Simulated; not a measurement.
# Preparing Al2O3 (R-3c) as a host crystal

Aim: the runs on the perfect crystal Al2O3 (R-3c) that a defect calculation needs first.

Calculated with an electronic-structure code; plane-wave PAW DFT, r2SCAN; relaxation of the host's cell and atoms, in the first sound run; inputs show where later runs differ.

## 1. The starting structure

Symmetry: R-3c, No. 167, trigonal system. Conventional cell: a = 4.805 Å, b = 4.805 Å, c = 13.116 Å, α = 90.00°, β = 90.00°, γ = 120.00°. Al has 6 O at 1.87 to 1.99 Å nearest. O has 4 Al at 1.87 to 1.99 Å nearest. Farther neighbours and most contacts between anions are not listed.

## 2. Host cell relaxation

Cell and atoms are relaxed together, until forces and stress fall under their thresholds.

cell/input.yaml

```yaml
crystal:
  lattice:
    - [2.4025136, 1.3870919, 4.3720844]
    - [-2.4025136, 1.3870919, 4.3720844]
    - [0.0, -2.7741838, 4.3720844]
  atoms:
    - { symbol: Al, position: [0.647904, 0.647904, 0.647904] }
    - { symbol: Al, position: [0.852096, 0.852096, 0.852096] }
    - { symbol: Al, position: [0.147904, 0.147904, 0.147904] }
    - { symbol: Al, position: [0.352096, 0.352096, 0.352096] }
    - { symbol: O, position: [0.4438545, 0.0561455, 0.75] }
    - { symbol: O, position: [0.9438545, 0.25, 0.5561455] }
    - { symbol: O, position: [0.0561455, 0.75, 0.4438545] }
    - { symbol: O, position: [0.75, 0.4438545, 0.0561455] }
    - { symbol: O, position: [0.25, 0.5561455, 0.9438545] }
    - { symbol: O, position: [0.5561455, 0.9438545, 0.25] }
basis:
  ecutwfc: 500
  xc_grid: 2
hamiltonian:
  xc: r2scan
kpoints:
  mp_grid: { grid: [7, 7, 7] }
scf:
  occupations: { method: fixed }
  max_iter: 100
relax:
  f_tol: 0.005
  max_steps: 60
  cell: {}
output:
  forces: true
  stress: true
checkpoint:
  write: "../cell.run"
  compress: false
  write_wavefunctions: false
  write_every: 100000
```

Started as:

```console
> dft run input.yaml --threads 4 --pin off --max-ram 7536MiB --backend cpu --events-out ev --progress --plain --runs-dir out
```

Numbers of over 12 decimals in the logs are rounded to 6 here.

Log:

```text
[... repeated set-up lines and file paths are left out, and long positions are rounded to six places ...]
Engine: dft, x86_64-unknown-linux-gnu
Pseudopotentials: kind: paw
Pseudopotential: Al, paw, valence charge 3, recommended cutoff 500 eV (meta_gga), Al.paw
Pseudopotential: O, paw, valence charge 6, recommended cutoff 500 eV (meta_gga), O.paw
Functional definition: r2SCAN
  parameter k0 = 0.174
  parameter k1 = 0.065
  parameter a1 = 4.9479
  exchange = r2scan_x(k0 = k0, k1 = k1, a1 = a1)
  correlation = r2scan_c
Crystal: 10 atoms, lattice volume = 87.420 Å³
Basis set: ecut = 500 eV, 2235 PW (Γ), exchange–correlation on 80×80×80 points (8 copies of the dense FFT grid, shifted against one another)
Bands: 34, of which v1, the nominal top of the filled ones, is band 24 counted from 1 (23 counted from 0)
Symmetry: 12 space group operations
Space group: R-3c (ITA 167), of the structure as read, at distance tolerance 4.4e-5 Å
k-points: 44 of 343
Non-local potential: Al, projectors of the file, l = 0: 2, l = 1: 2, l = 2: 1
Non-local potential: O, projectors of the file, l = 0: 2, l = 1: 2, l = 2: 1
PAW form: soft (Blöchl's): semilocal exchange-correlation on the pseudo side does not see the compensation charge
PAW frozen core: Al, regenerated for the run's functional (the file was generated under x = pbe(κ = 0.804, μ = 0.219515), c = pbe(β = 0.066725))
PAW frozen core: O, regenerated for the run's functional (the file was generated under x = pbe(κ = 0.804, μ = 0.219515), c = pbe(β = 0.066725))
PAW one-centre angular grid: Al, 302 points (default); XC on 160 Gauss nodes
PAW one-centre angular grid: O, 302 points (default); XC on 160 Gauss nodes
Initial density: superposition of atomic densities (neutral atoms: chi_scale 0, normalization atom), corrected by the library's trained network
Initial wavefunctions: pseudopotential atomic-orbital guess
Functional: x = r2scan, c = r2scan; τ floored in thin density (d = 2e-4 eV/Å³)
SCF iter   1: F=—  HF=-5590.073821 eV  |F-HF|=—  |Δ(HF+E_count)|=         —  Δρ=8.12e-3  dr2=5.58e-2  dr2_τ=5.84e-1  ethr=1.77e-3  ⟨swp⟩=5.5  Hψ=6222  notcnv=0  defer=325
preconditioner: auto → Resta (q_TF=auto, 2.469 Å⁻¹)  ε∞=3.2  [insulator: Δε(μ)=6.694 eV  Ē_g=18.680 eV  n_scr=20 (ndim 8)  ℏωp=27.5 eV  f_vac=0.000  ε∞_Penn≈3.2]
SCF iter   2: F=—  HF=-5590.575609 eV  |F-HF|=—  |Δ(HF+E_count)|=   5.02e-1  Δρ=5.75e-3  dr2=2.23e-2  dr2_τ=1.05e-3  ethr=1.16e-4  ⟨swp⟩=3.0  Hψ=3136  notcnv=0  defer=352
SCF iter   3: F=—  HF=-5590.572464 eV  |F-HF|=—  |Δ(HF+E_count)|=   3.14e-3  Δρ=1.89e-3  dr2=2.39e-3  dr2_τ=1.63e-4  ethr=4.64e-5  ⟨swp⟩=2.4  Hψ=2230  notcnv=0  defer=308
automatic band count: iteration 3 solves 33 bands in place of 34: the levels show a gap, and the empty bands left out lie too high to hold charge; the band table lists the bands solved (type scf.n_extra_bands for more)
SCF iter   4: F=—  HF=-5590.572135 eV  |F-HF|=—  |Δ(HF+E_count)|=   3.29e-4  Δρ=6.57e-4  dr2=3.95e-4  dr2_τ=3.28e-5  ethr=4.98e-6  ⟨swp⟩=2.0  Hψ=2428  notcnv=0  defer=308
SCF iter   5: F=—  HF=-5590.572072 eV  |F-HF|=—  |Δ(HF+E_count)|=   6.28e-5  Δρ=2.60e-4  dr2=6.23e-5  dr2_τ=1.04e-6  ethr=8.24e-7  ⟨swp⟩=2.0  Hψ=2309  notcnv=0  defer=293
SCF iter   6: F=—  HF=-5590.572059 eV  |F-HF|=—  |Δ(HF+E_count)|=   1.30e-5  Δρ=6.82e-5  dr2=4.24e-6  dr2_τ=7.02e-8  ethr=1.30e-7  ⟨swp⟩=2.1  Hψ=2354  notcnv=0  defer=192
SCF iter   7: F=-5590.572058 eV  HF=-5590.572058 eV  |F-HF|=2.77e-8  |Δ(HF+E_count)|=   8.89e-7  Δρ=7.21e-6  dr2=4.80e-8  dr2_τ=9.23e-10  ethr=2.08e-10  ⟨swp⟩=3.0  Hψ=5862  notcnv=0
SCF 1 converged in 7 iterations: F = -5590.572058 eV  dr2 = 4.80e-8
  greatest PAW one-centre occupation: 0.865 electrons in one spin orbital (limit 2), on the O atom at site 9 (counted from 0), in its partial waves of l = 0
relax step   1: F+E_penalty+E_count = -5590.57205820 eV  Δ(F+E_penalty+E_count) = +0.000e0 eV  max|allowed force component| = 1.947e-2 eV/Å  Δτ_max = 0.0000 Å  P = -6.932 GPa  Ω = 87.420 Å³  (7 SCF iters, dr2 threshold 1.00e-7 eV, accepted)
[... the SCF cycles and remarks between the steps are left out from here to the last step ...]
relax step   2: F+E_penalty+E_count = -5590.61058574 eV  Δ(F+E_penalty+E_count) = -3.853e-2 eV  max|allowed force component| = 3.356e-2 eV/Å  Δτ_max = 0.0008 Å  P = -3.882 GPa  Ω = 86.291 Å³  energy of the carried Pulay correction = +5.208e-4 eV  (5 SCF iters, dr2 threshold 1.00e-6 eV, accepted)
relax step   3: F+E_penalty+E_count = -5590.62792048 eV  Δ(F+E_penalty+E_count) = -1.733e-2 eV  max|allowed force component| = 2.695e-2 eV/Å  Δτ_max = 0.0018 Å  P = +0.176 GPa  Ω = 84.895 Å³  energy of the carried Pulay correction = +1.174e-3 eV  (5 SCF iters, dr2 threshold 1.00e-6 eV, accepted)
relax step   4: F+E_penalty+E_count = -5590.62799206 eV  Δ(F+E_penalty+E_count) = -7.158e-5 eV  max|allowed force component| = 1.337e-2 eV/Å  Δτ_max = 0.0006 Å  P = +0.004 GPa  Ω = 84.948 Å³  energy of the carried Pulay correction = +1.149e-3 eV  (4 SCF iters, dr2 threshold 1.86e-7 eV, accepted)
relax step   5: F+E_penalty+E_count = -5590.62800530 eV  Δ(F+E_penalty+E_count) = -1.324e-5 eV  max|allowed force component| = 8.381e-3 eV/Å  Δτ_max = 0.0011 Å  P = +0.001 GPa  Ω = 84.950 Å³  energy of the carried Pulay correction = +1.148e-3 eV  (5 SCF iters, dr2 threshold 1.12e-8 eV, accepted)
relax step   6: F+E_penalty+E_count = -5590.62801684 eV  Δ(F+E_penalty+E_count) = -1.154e-5 eV  max|allowed force component| = 3.953e-5 eV/Å  Δτ_max = 0.0003 Å  P = -0.001 GPa  Ω = 84.950 Å³  energy of the carried Pulay correction = +1.148e-3 eV  (5 SCF iters, dr2 threshold 4.39e-9 eV, accepted)
Initial wavefunctions: pseudopotential atomic-orbital guess (no wavefunctions were taken with the density)
iter 1 solved again at ethr=1.94e-8 eV; its pass at ethr=3.10e-3 eV (dr2=9.34e-6 eV) is discarded
SCF iter   1: F=—  HF=-5590.626676 eV  |F-HF|=—  |Δ(HF+E_count)|=         —  Δρ=9.40e-5  dr2=7.12e-7  dr2_τ=2.84e-6  ethr=1.94e-8  ⟨swp⟩=3.5  Hψ=9998  notcnv=0  defer=351
SCF iter   2: F=—  HF=-5590.626678 eV  |F-HF|=—  |Δ(HF+E_count)|=   1.79e-6  Δρ=4.86e-5  dr2=1.97e-7  dr2_τ=2.45e-7  ethr=1.48e-9  ⟨swp⟩=2.1  Hψ=2378  notcnv=0  defer=334
SCF iter   3: F=—  HF=-5590.626678 eV  |F-HF|=—  |Δ(HF+E_count)|=   3.96e-7  Δρ=6.16e-6  dr2=1.45e-8  dr2_τ=4.27e-9  ethr=4.10e-10  ⟨swp⟩=2.9  Hψ=2894  notcnv=0  defer=334
SCF iter   4: F=—  HF=-5590.626678 eV  |F-HF|=—  |Δ(HF+E_count)|=   2.10e-9  Δρ=7.41e-7  dr2=2.42e-10  dr2_τ=4.57e-11  ethr=3.02e-11  ⟨swp⟩=2.0  Hψ=2120  notcnv=0  defer=334
SCF iter   5: F=-5590.626678 eV  HF=-5590.626678 eV  |F-HF|=6.37e-12  |Δ(HF+E_count)|=  1.96e-10  Δρ=1.99e-7  dr2=1.80e-11  dr2_τ=2.86e-12  ethr=1.00e-12  ⟨swp⟩=4.0  Hψ=4758  notcnv=0
SCF 7 converged in 5 iterations: F = -5590.626678 eV  dr2 = 1.80e-11
relax step   7: F+E_penalty+E_count = -5590.62667824 eV  Δ(F+E_penalty+E_count) = +1.339e-3 eV  max|allowed force component| = 7.167e-5 eV/Å  Δτ_max = 0.0000 Å  P = +0.024 GPa  Ω = 84.950 Å³  stress off target by 2.62e-2 GPa  SCF on the basis re-selected at this cell (its energy is not comparable with the rows above)  (5 SCF iters)
basis re-selected at this cell: Δ(F+E_penalty+E_count) = +1.339e-3 eV, ΔP = +0.025 GPa vs the last step (what re-selecting the basis moved, of the pressure what is left beyond the Pulay correction that the steps carried, after the strain that the cell walked [...]
SCF converged after 5 iterations
Free energy (F): -5590.626678 eV
Harris-Foulkes:  -5590.626678 eV  (|F-HF|=6.37e-12)
Internal energy: -5590.626678 eV  (E = F + TS)
E sigma→0 (E₀):  -5590.626678 eV
Fermi energy:    7.347839 eV
--- Per-component energies (eV) ---
  E_band       = 34.452819
  E_kinetic    = 1193.114444
  E_local      = -1986.967473  (includes V_loc(G=0)·N_el)
  E_nonlocal   = 318.383054
  E_hartree    = 741.326288
  E_xc         = -601.468319
  E_vxc        = -779.039382  (∫ρ·V_xc dr)
  E_paw        = -2856.712629  (= ΣΔE_a)
  E_vpaw       = -240.914470  (= ΣTr[D̂ρ^β])
  E_aug_tail   = 0.006175  (compensation charges beyond the density's cutoff)
  E_vtau       = 47.217696  (kinetic-family band-sum trace: ∫τ·v_τ [+ j·A + Jᵃ·Aᵃ] dr)
  E_ewald      = -2397.876141
  E_core_change = -0.432078  (= ΣΔE_core)
  E_smearing   = -0.000000  (= −TS)
  E_closure    = 0.000000  (closes the sum)
  Σ components = -5590.626678   (vs F -5590.626678, Δ=0.00e0)
--- Forces (eV/Å), atoms counted from 1 ---
  atom   1  Al     0.00000000    -0.00000000    -0.00004460
  atom   2  Al     0.00000000     0.00000000     0.00004460
  atom   3  Al    -0.00000000    -0.00000000    -0.00004460
  atom   4  Al    -0.00000000     0.00000000     0.00004460
  atom   5  O     -0.00007167    -0.00000000    -0.00000000
  atom   6  O     -0.00003583    -0.00006207    -0.00000000
  atom   7  O      0.00003583     0.00006207     0.00000000
  atom   8  O      0.00003583    -0.00006207    -0.00000000
  atom   9  O     -0.00003583     0.00006207     0.00000000
  atom  10  O      0.00007167    -0.00000000     0.00000000
  max |Σ_I F_I| component: 5.78e-18 eV/Å
--- Stress (GPa, compression-positive) ---
        0.026228       0.000000      -0.000000
        0.000000       0.026228      -0.000000
       -0.000000      -0.000000       0.019797
  P = ⅓ Tr σ = 0.0241 GPa (0.241 kbar)
--- Relaxed structure (6 steps of the walk, 6 accepted, 1 SCFs on fresh bases) ---
  F+E_penalty+E_count = -5590.62667824 eV   max|allowed force component| = 7.167e-5 eV/Å   (the final SCF, on the basis selected at the relaxed cell)
  cell:  # Å, volume = 84.9496 Å³
    - [2.379367, 1.373728, 4.331596]
    - [-2.379367, 1.373728, 4.331596]
    - [0, -2.747456, 4.331596]
  atoms:
    - { symbol: Al, position: [0.648089, 0.648089, 0.648089] }
    - { symbol: Al, position: [0.851911, 0.851911, 0.851911] }
    - { symbol: Al, position: [0.148089, 0.148089, 0.148089] }
    - { symbol: Al, position: [0.351911, 0.351911, 0.351911] }
    - { symbol: O, position: [0.443634, 0.056366, 0.750000] }
    - { symbol: O, position: [0.943634, 0.250000, 0.556366] }
    - { symbol: O, position: [0.056366, 0.750000, 0.443634] }
    - { symbol: O, position: [0.750000, 0.443634, 0.056366] }
    - { symbol: O, position: [0.250000, 0.556366, 0.943634] }
    - { symbol: O, position: [0.556366, 0.943634, 0.250000] }
```

Run time: 13 s. Hardware: 4 threads of AMD EPYC 7R13 (Zen 3), shared host; peak memory 0.6 GiB.

Step by step:

```tsv
step	energy less that of the first step (eV)	largest force component (eV/Å)	pressure (GPa)	volume (Å³)
1	0.0000	0.0195	-6.93	87.42
2	-0.0385	0.0336	-3.88	86.29
3	-0.0559	0.0270	0.18	84.89
4	-0.0559	0.0134	0.00	84.95
5	-0.0559	0.0084	0.00	84.95
6	-0.0560	0.0000	0.00	84.95
7*	-0.0546	0.0001	0.02	84.95
```

Relaxation steps marked * repeat the geometry before them on a plane-wave basis chosen anew for their cell, so energy and pressure can jump there.

Forces are held to the 12 operations that the run works with; a distortion that breaks them can't arise in this run.

```tsv
conventional cell, symmetrised	before	after	change
a (Å)	4.805	4.759	-1.0 %
b (Å)	4.805	4.759	-1.0 %
c (Å)	13.116	12.995	-0.9 %
volume (Å³/atom)	8.74	8.49	-2.8 %
```

Numbers from this step:

```
pressure : 0.02408 GPa
```

The relaxation ends with a largest force component of 7.2e-5 eV/Å and a pressure of 0.02 GPa.

## 3. Primitive cell on a dense mesh

A dense mesh gives the host's converged energy, against which the supercell's sampling is tested.

This step: plane-wave PAW DFT, r2SCAN; single point of the host's primitive cell on a dense mesh.

dense/input.yaml

```yaml
crystal:
  lattice:
    - [2.3793666215, 1.3737279595, 4.3315957035]
    - [-2.3793666215, 1.3737279595, 4.3315957035]
    - [0.0, -2.7474559189, 4.3315957035]
  atoms:
    - { symbol: Al, position: [0.6480887976, 0.6480887976, 0.6480887976] }
    - { symbol: Al, position: [0.8519112024, 0.8519112024, 0.8519112024] }
    - { symbol: Al, position: [0.1480887976, 0.1480887976, 0.1480887976] }
    - { symbol: Al, position: [0.3519112024, 0.3519112024, 0.3519112024] }
    - { symbol: O, position: [0.4436339163, 0.0563660837, 0.75] }
    - { symbol: O, position: [0.9436339163, 0.25, 0.5563660837] }
    - { symbol: O, position: [0.0563660837, 0.75, 0.4436339163] }
    - { symbol: O, position: [0.75, 0.4436339163, 0.0563660837] }
    - { symbol: O, position: [0.25, 0.5563660837, 0.9436339163] }
    - { symbol: O, position: [0.5563660837, 0.9436339163, 0.25] }
basis:
  ecutwfc: 500
  xc_grid: 2
hamiltonian:
  xc: r2scan
kpoints:
  mp_grid: { grid: [7, 7, 7] }
scf:
  occupations: { method: fermi_dirac, width: 0.01 }
  max_iter: 80
```

Log:

```text
[...]
Crystal: 10 atoms, lattice volume = 84.950 Å³
Basis set: ecut = 500 eV, 2169 PW (Γ), exchange–correlation on 80×80×80 points (8 copies of the dense FFT grid, shifted against one another)
Bands: 34, of which v1, the nominal top of the filled ones, is band 24 counted from 1 (23 counted from 0)
Symmetry: 12 space group operations
[...]
k-points: 44 of 343
[...]
SCF iter   1: F=—  HF=-5590.107300 eV  |F-HF|=—  |Δ(HF+E_count)|=         —  Δρ=8.08e-3  dr2=5.22e-2  dr2_τ=6.29e-1  ethr=1.77e-3  ⟨swp⟩=7.8  Hψ=8217  notcnv=0  defer=5
[...]
SCF iter   8: F=-5590.626678 eV  HF=-5590.626678 eV  |F-HF|=5.18e-10  |Δ(HF+E_count)|=   2.32e-8  Δρ=1.29e-6  dr2=1.32e-9  dr2_τ=8.19e-11  ethr=2.08e-10  ⟨swp⟩=2.0  Hψ=2684  notcnv=0
SCF 1 converged in 8 iterations: F = -5590.626678 eV  dr2 = 1.32e-9
[...]
SCF converged after 8 iterations
Free energy (F): -5590.626678 eV
[...]
Internal energy: -5590.626678 eV  (E = F + TS)
E sigma→0 (E₀):  -5590.626678 eV
Fermi energy:    10.918255 eV
[...]
```

The job ended after 2.5 s (4 threads; peak memory 0.57 GiB; 9 s of CPU time).

In the SCF lines HF is the Harris–Foulkes energy and dr2 the Hartree energy of the density residual, in eV; the loop may stop once dr2 is under the threshold and the program's other checks hold. Hψ counts applications of the Hamiltonian.

(Continued in part 2 of 3.)

[Logs are printed without paths, hosts, clocks, repeated set-up lines and the standing remarks that a program may print on its own settings, such as how far it seeks lower states.]

[Hosts, paths, dates, database ids (printed as entryN), source tags and the programs' standing remarks are cut or masked in the printed files.]

[Runs of the host that timed out are not shown.]

[For some hosts the program warned that the k-mesh of the response run may be too coarse for force constants and the static dielectric constant; such warnings are not always shown.]
